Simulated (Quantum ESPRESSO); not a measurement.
# Simulated XPS, UPS and emission spectra of TlBr, part 15 of 17

Aim: the valence spectrum of TlBr from He I to hard X-rays, and which orbitals make each feature.

Quantum ESPRESSO 7.5; DFT, PBE, plane waves, ultrasoft GBRV pseudopotentials, scalar-relativistic (the session's first sound run).

So far. Step 13 (Other settings: self-consistent run: diagonalization = …): Against step 2 (now other solver), the free energy stays within 0.05 meV an atom, the gap on the k-mesh stays at 1.86 eV and the pressure goes from 0.52 to 0.45 GPa. The two runs end at the same energy. Step 15 (Projected DOS and spectra: diagonalization = "paro"): The gap from the DOS mesh moves by 0.00 eV at most against the base run, so this change doesn't matter for them.

### Step 16. Other settings: self-consistent run

The geometry of step 2 again, with the occupations, the smearing width and the solver changed.

This step: DFT, PBE, plane waves, ultrasoft GBRV pseudopotentials, scalar-relativistic; changed: smearing = "mv", degauss = 0.01984, diagonalization = "rmm-davidson" (Quantum ESPRESSO 7.5).

Other settings are tried.

scf.in

```
&control
  calculation = 'scf'
  prefix = 'pes'
  outdir = './tmp'
  pseudo_dir = './pp'
  tprnfor = .true.
  tstress = .true.
/
&system
  ibrav = 0
  nat = 2
  ntyp = 2
  ecutwfc = 40.0
  ecutrho = 200.0
  occupations = 'smearing'
  nbnd = 18
  smearing = 'mv'
  degauss = 0.01984
/
&electrons
  conv_thr = 1.2e-08
  mixing_beta = 0.5
  electron_maxstep = 120
  diagonalization = 'rmm-davidson'
/
ATOMIC_SPECIES
Tl 204.3800 tl_pbe_v1.2.uspp.F.UPF
Br 79.9040 br_pbe_v1.4.uspp.F.UPF
CELL_PARAMETERS angstrom
 3.980000000 0.000000000 0.000000000
 0.000000000 3.980000000 0.000000000
 0.000000000 0.000000000 3.980000000
ATOMIC_POSITIONS crystal
Tl 0.000000000 0.000000000 0.000000000
Br 0.500000000 0.500000000 0.500000000
K_POINTS automatic
8 8 8 0 0 0
```

The run is started by

```bash
$ OMP_NUM_THREADS=1 mpirun -n 4 pw.x -nk 4 -in scf.in > scf.out
```

What it wrote:

```text
[banner, memory and clock lines left out]
Program PWSCF v.7.5 starts

          URL

     Message from routine setup:
     using ibrav=0 with symmetry is DISCOURAGED, use correct ibrav instead

     G-vector sticks info

     bravais-lattice index     =            0
     lattice parameter (alat)  =       7.5211  a.u.
     unit-cell volume          =     425.4473 (a.u.)^3
     number of atoms/cell      =            2
     number of atomic types    =            2
     number of electrons       =        20.00
     number of Kohn-Sham states=           18
     kinetic-energy cutoff     =      40.0000  Ry
     charge density cutoff     =     200.0000  Ry
     scf convergence threshold =      1.2E-08
     mixing beta               =       0.5000
     number of iterations used =            8  plain     mixing
     Exchange-correlation=  SLA  PW   PBX  PBC
                           (   1   4   3   4   0   0   0)

     celldm(1)=   7.521110  celldm(2)=   0.000000  celldm(3)=   0.000000
     celldm(4)=   0.000000  celldm(5)=   0.000000  celldm(6)=   0.000000

     crystal axes: (cart. coord. in units of alat)
               a(1) = (   1.000000   0.000000   0.000000 )
               a(2) = (   0.000000   1.000000   0.000000 )
               a(3) = (   0.000000   0.000000   1.000000 )

     reciprocal axes: (cart. coord. in units 2 pi/alat)
               b(1) = (  1.000000  0.000000  0.000000 )
               b(2) = (  0.000000  1.000000  0.000000 )
               b(3) = (  0.000000  0.000000  1.000000 )

     PseudoPot. # 1 for Tl read from file:
     ./pp/tl_pbe_v1.2.uspp.F.UPF
     Pseudo is Ultrasoft + core correction, Zval = 13.0
     Generated by new atomic code, or converted to UPF format
     Using radial grid of  899 points,  6 beta functions with:
                l(1) =   0
                l(2) =   0
                l(3) =   1
                l(4) =   1
                l(5) =   2
                l(6) =   2
     Q(r) pseudized with  6 coefficients,  rinner =    1.100   1.100   1.100
                                                       1.100   1.100

     PseudoPot. # 2 for Br read from file:
     ./pp/br_pbe_v1.4.uspp.F.UPF
     Pseudo is Ultrasoft + core correction, Zval =  7.0
     Generated by new atomic code, or converted to UPF format
     Using radial grid of  879 points,  6 beta functions with:
                l(1) =   0
                l(2) =   0
                l(3) =   1
                l(4) =   1
                l(5) =   2
                l(6) =   2
     Q(r) pseudized with  8 coefficients,  rinner =    1.100   1.100   1.100
                                                       1.100   1.100

     atomic species   valence    mass     pseudopotential
     Tl               13.00   204.38000     Tl( 1.00)
     Br                7.00    79.90400     Br( 1.00)

     48 Sym. Ops., with inversion, found

   Cartesian axes

     site n.     atom                  positions (alat units)
         1        Tl     tau(   1) = (   0.0000000   0.0000000   0.0000000  )
         2        Br     tau(   2) = (   0.5000000   0.5000000   0.5000000  )

     number of k points=    35  Marzari-Vanderbilt smearing, width (Ry)=  0.0198
                       cart. coord. in units 2pi/alat
        k(    1) = (   0.0000000   0.0000000   0.0000000), wk =   0.0039062
        k(    2) = (   0.0000000   0.0000000   0.1250000), wk =   0.0234375
        k(    3) = (   0.0000000   0.0000000   0.2500000), wk =   0.0234375
        k(    4) = (   0.0000000   0.0000000   0.3750000), wk =   0.0234375
        k(    5) = (   0.0000000   0.0000000  -0.5000000), wk =   0.0117188
        k(    6) = (   0.0000000   0.1250000   0.1250000), wk =   0.0468750
        k(    7) = (   0.0000000   0.1250000   0.2500000), wk =   0.0937500
        k(    8) = (   0.0000000   0.1250000   0.3750000), wk =   0.0937500
        k(    9) = (   0.0000000   0.1250000  -0.5000000), wk =   0.0468750
        k(   10) = (   0.0000000   0.2500000   0.2500000), wk =   0.0468750
        k(   11) = (   0.0000000   0.2500000   0.3750000), wk =   0.0937500
        k(   12) = (   0.0000000   0.2500000  -0.5000000), wk =   0.0468750
        k(   13) = (   0.0000000   0.3750000   0.3750000), wk =   0.0468750
        k(   14) = (   0.0000000   0.3750000  -0.5000000), wk =   0.0468750
        k(   15) = (   0.0000000  -0.5000000  -0.5000000), wk =   0.0117188
        k(   16) = (   0.1250000   0.1250000   0.1250000), wk =   0.0312500
[...]
k(   28) = (   0.2500000   0.2500000  -0.5000000), wk =   0.0468750
        k(   29) = (   0.2500000   0.3750000   0.3750000), wk =   0.0937500
        k(   30) = (   0.2500000   0.3750000  -0.5000000), wk =   0.0937500
        k(   31) = (   0.2500000  -0.5000000  -0.5000000), wk =   0.0234375
        k(   32) = (   0.3750000   0.3750000   0.3750000), wk =   0.0312500
        k(   33) = (   0.3750000   0.3750000  -0.5000000), wk =   0.0468750
        k(   34) = (   0.3750000  -0.5000000  -0.5000000), wk =   0.0234375
        k(   35) = (  -0.5000000  -0.5000000  -0.5000000), wk =   0.0039062

     Dense  grid:    20341 G-vectors     FFT dimensions: (  36,  36,  36)

     Smooth grid:    14531 G-vectors     FFT dimensions: (  32,  32,  32)

     Check: negative core charge=   -0.000005

     Initial potential from superposition of free atoms

     starting charge      19.9951, renormalised to      20.0000

     negative rho (up, down):  5.272E-02 0.000E+00
     Starting wfcs are   13 randomized atomic wfcs +    5 random wfcs

     per-process dynamical memory:    32.4 Mb

     Self-consistent Calculation

     iteration #  1     ecut=    40.00 Ry     beta= 0.50
     Davidson diagonalization with overlap
     ethr =  1.00E-02,  avg # of iterations =  7.5

     Threshold (ethr) on eigenvalues was too large:
     Diagonalizing with lowered threshold

     Davidson diagonalization with overlap
     ethr =  2.83E-04,  avg # of iterations =  4.7

     negative rho (up, down):  5.247E-02 0.000E+00

     total energy              =    -191.91857575 Ry
     estimated scf accuracy    <       0.05640579 Ry

     iteration #  2     ecut=    40.00 Ry     beta= 0.50
     Davidson diagonalization with overlap
     ethr =  2.82E-04,  avg # of iterations =  2.1

     negative rho (up, down):  5.233E-02 0.000E+00

     total energy              =    -191.93270653 Ry
     estimated scf accuracy    <       0.00367123 Ry

     iteration #  3     ecut=    40.00 Ry     beta= 0.50
     RMM-DIIS diagonalization
     ethr =  1.84E-05,  avg # of iterations =  2.8

     negative rho (up, down):  5.199E-02 0.000E+00

[...]
estimated scf accuracy    <       0.00000891 Ry

     iteration #  6     ecut=    40.00 Ry     beta= 0.50
     RMM-DIIS diagonalization
     ethr =  4.46E-08,  avg # of iterations =  3.1

     negative rho (up, down):  5.196E-02 0.000E+00

     total energy              =    -191.93329485 Ry
     estimated scf accuracy    <       0.00000305 Ry

     iteration #  7     ecut=    40.00 Ry     beta= 0.50
     RMM-DIIS diagonalization
     ethr =  1.52E-08,  avg # of iterations =  2.9

     negative rho (up, down):  5.196E-02 0.000E+00

     total energy              =    -191.93329506 Ry
     estimated scf accuracy    <       0.00000108 Ry

     iteration #  8     ecut=    40.00 Ry     beta= 0.50
     RMM-DIIS diagonalization
     ethr =  5.38E-09,  avg # of iterations =  3.1

     negative rho (up, down):  5.196E-02 0.000E+00

     total energy              =    -191.93329531 Ry
     estimated scf accuracy    <       0.00000002 Ry

     iteration #  9     ecut=    40.00 Ry     beta= 0.50
     RMM-DIIS diagonalization
     ethr =  7.52E-11,  avg # of iterations =  4.2

     negative rho (up, down):  5.196E-02 0.000E+00

     total energy              =    -191.93329537 Ry
     estimated scf accuracy    <       0.00000001 Ry

     iteration # 10     ecut=    40.00 Ry     beta= 0.50
     Davidson diagonalization with overlap
     ethr =  6.26E-11,  avg # of iterations =  3.4

     negative rho (up, down):  5.197E-02 0.000E+00

     End of self-consistent calculation

          k = 0.0000 0.0000 0.0000 (  1839 PWs)   bands (ev):

    -8.4461  -4.8157  -4.8157  -4.6390  -4.6390  -4.6390   0.6365   3.9871
     3.9871   3.9871  12.3180  12.3180  12.5171  12.5171  12.5171  16.4456
    18.7658  18.7658

          k = 0.0000 0.0000 0.1250 (  1823 PWs)   bands (ev):

    -8.4133  -4.8141  -4.7965  -4.6476  -4.6476  -4.6378   0.5020   4.0538
     4.0538   4.0725  11.0558  12.2984  12.2984  12.4147  13.3995  17.3293
    18.5089  18.5091

          k = 0.0000 0.0000 0.2500 (  1815 PWs)   bands (ev):

    -8.3317  -4.8103  -4.7502  -4.6689  -4.6689  -4.6359   0.1837   4.2232
     4.2232   4.3686   9.3714  11.7764  11.7764  12.6916  14.8707  17.4006
    18.5469  18.5470

          k = 0.0000 0.0000 0.3750 (  1815 PWs)   bands (ev):

    -8.2463  -4.8068  -4.7058  -4.6900  -4.6900  -4.6339  -0.1237   4.4069
     4.4069   4.8870   7.8878  11.2652  11.2652  13.0773  16.2297  16.8582
    18.8528  19.1450

          k = 0.0000 0.0000-0.5000 (  1840 PWs)   bands (ev):

    -8.2096  -4.8057  -4.6993  -4.6993  -4.6882  -4.6333  -0.2478   4.4880
     4.4880   5.2866   7.1498  11.0560  11.0560  13.3065  15.7377  18.5039
    18.8688  19.8715

          k = 0.0000 0.1250 0.1250 (  1837 PWs)   bands (ev):

    -8.3826  -4.8041  -4.7855  -4.6548  -4.6481  -4.6454   0.4301   3.7093
     4.1138   4.4795  10.6817  11.3898  12.1575  12.9385  14.0419  17.0163
    17.7716  18.7866

          k = 0.0000 0.1250 0.2500 (  1818 PWs)   bands (ev):

    -8.3065  -4.7970  -4.7415  -4.6706  -4.6673  -4.6438   0.2255   3.6117
     4.2656   4.8227   9.2714  11.1892  11.7875  13.2600  15.2582  16.8198
    17.4409  18.2948

          k = 0.0000 0.1250 0.3750 (  1813 PWs)   bands (ev):

    -8.2271  -4.7928  -4.6965  -4.6877  -4.6854  -4.6414  -0.0100   3.8122
     4.4284   4.9916   8.1197  10.9303  11.3897  13.4702  16.5395  17.2147
    17.6225  17.8684

          k = 0.0000 0.1250-0.5000 (  1822 PWs)   bands (ev):

[...]
17.9936  18.3486

          k = 0.0000 0.2500 0.2500 (  1835 PWs)   bands (ev):

[...]
16.6909  19.2914

          k = 0.0000 0.2500 0.3750 (  1824 PWs)   bands (ev):

[...]
17.5048  18.4391

          k = 0.0000 0.2500-0.5000 (  1838 PWs)   bands (ev):

[...]
17.4231  17.7913

          k = 0.0000 0.3750 0.3750 (  1826 PWs)   bands (ev):

[...]
17.1465  18.1863

          k = 0.0000 0.3750-0.5000 (  1812 PWs)   bands (ev):

[...]
16.4403  18.3359

          k = 0.0000-0.5000-0.5000 (  1772 PWs)   bands (ev):

[...]
k = 0.1250 0.1250 0.1250 (  1833 PWs)   bands (ev):

[...]
k = 0.1250 0.1250 0.2500 (  1824 PWs)   bands (ev):

[...]
k = 0.1250 0.1250 0.3750 (  1824 PWs)   bands (ev):

[...]
k = 0.1250 0.1250-0.5000 (  1818 PWs)   bands (ev):

[...]
k = 0.1250 0.2500 0.2500 (  1826 PWs)   bands (ev):

[...]
k = 0.1250 0.2500 0.3750 (  1821 PWs)   bands (ev):

[...]
k = 0.1250 0.2500-0.5000 (  1806 PWs)   bands (ev):

[...]
k = 0.1250 0.3750 0.3750 (  1813 PWs)   bands (ev):

[...]
k = 0.1250 0.3750-0.5000 (  1802 PWs)   bands (ev):

[...]
k = 0.1250-0.5000-0.5000 (  1808 PWs)   bands (ev):

[...]
k = 0.2500 0.2500 0.2500 (  1824 PWs)   bands (ev):

[...]
k = 0.2500 0.2500 0.3750 (  1815 PWs)   bands (ev):

[...]
k = 0.2500 0.2500-0.5000 (  1800 PWs)   bands (ev):

[...]
19.7378  20.3517

          k = 0.2500 0.3750 0.3750 (  1812 PWs)   bands (ev):

[...]
19.4405  20.2192

          k = 0.2500 0.3750-0.5000 (  1810 PWs)   bands (ev):

[...]
20.1997  20.4016

          k = 0.2500-0.5000-0.5000 (  1800 PWs)   bands (ev):

[...]
19.9375  21.1945

          k = 0.3750 0.3750 0.3750 (  1814 PWs)   bands (ev):

    -7.9905  -4.7500  -4.7500  -4.7014  -4.6191  -4.6191   1.6612   3.3313
     3.3313   3.5530   8.1367   8.1367   9.2814  16.0818  16.9673  16.9673
    20.9843  21.5355

          k = 0.3750 0.3750-0.5000 (  1828 PWs)   bands (ev):

    -7.9648  -4.7625  -4.7484  -4.7238  -4.6187  -4.5966   1.9594   3.1963
     3.3321   3.5054   7.7855   8.1127   8.7652  16.4455  17.1237  17.5338
    21.6158  21.8179

          k = 0.3750-0.5000-0.5000 (  1820 PWs)   bands (ev):

    -7.9379  -4.7603  -4.7603  -4.7527  -4.6073  -4.5843   2.3274   3.1802
     3.1802   3.5199   7.8114   7.8114   7.9942  16.8921  17.8283  17.8283
    21.7905  22.0959

          k =-0.5000-0.5000-0.5000 (  1856 PWs)   bands (ev):

    -7.9089  -4.7742  -4.7742  -4.7742  -4.5843  -4.5843   2.5295   3.3728
     3.3728   3.3728   7.4341   7.4341   7.4341  18.1187  18.1187  18.1187
    21.5670  22.1347

     the Fermi energy is     6.4007 ev

!    total energy              =    -191.93329538 Ry
     estimated scf accuracy    <          2.1E-10 Ry
     smearing contrib. (-TS)   =       0.00000000 Ry
     internal energy E=F+TS    =    -191.93329538 Ry

     The total energy is F=E-TS. E is the sum of the following terms:
     one-electron contribution =     -30.65413822 Ry
     hartree contribution      =      28.57388616 Ry
     xc contribution           =     -88.20804680 Ry
     ewald contribution        =    -101.64499653 Ry

     convergence has been achieved in  10 iterations

     negative rho (up, down):  5.197E-02 0.000E+00

     Forces acting on atoms (cartesian axes, Ry/au):

     atom    1 type  1   force =     0.00000000    0.00000000    0.00000000
     atom    2 type  2   force =     0.00000000    0.00000000    0.00000000

     Total force =     0.000000     Total SCF correction =     0.000000

     Computing stress (Cartesian axis) and pressure

     negative rho (up, down):  5.197E-02 0.000E+00
          total   stress  (Ry/bohr**3)                   (kbar)     P=        4.61
   0.00003135   0.00000000   0.00000000            4.61        0.00        0.00
   0.00000000   0.00003135   0.00000000            0.00        4.61        0.00
   0.00000000   0.00000000   0.00003135            0.00        0.00        4.61

     XML data file, charge density, pseudopotentials, collected wavefunctions

                                        0.00s GPU  (     508 calls)
```

It took 6.5 s on 4 MPI ranks of Arm Neoverse V1, shared host.

Residual by cycle:

cycle, log10 residual and a bar from the least value:
```
        1       -0.1 ##############################
        2       -1.3 ##########################
        3       -2.2 #######################
        4       -3.3 ###################
        5       -3.9 ################
        6       -4.4 ###############
        7       -4.8 #############
        8       -6.6 #######
        9       -6.9 ######
       10       -8.5
```

The run finished with changed settings (smearing = "mv", degauss = 0.01984 and diagonalization = "rmm-davidson"); it serves as a test.

[end of part 15 of 17]

[Logs are printed without paths, hosts, clocks, repeated set-up lines and the standing remarks that a program may print on its own settings, such as how far it seeks lower states.]

[Hosts, paths, dates, database ids (printed as entryN), source tags and the programs' standing remarks are cut or masked in the printed files.]

[Maps of the electrostatic potential energy from the unnamed code leave out the sawtooth potential of an applied field or a dipole correction, so their vacuum need not be flat; work functions include it.]

[Peak lists hold at most the 14 tallest peaks of each spectrum; further lines can be left out.]
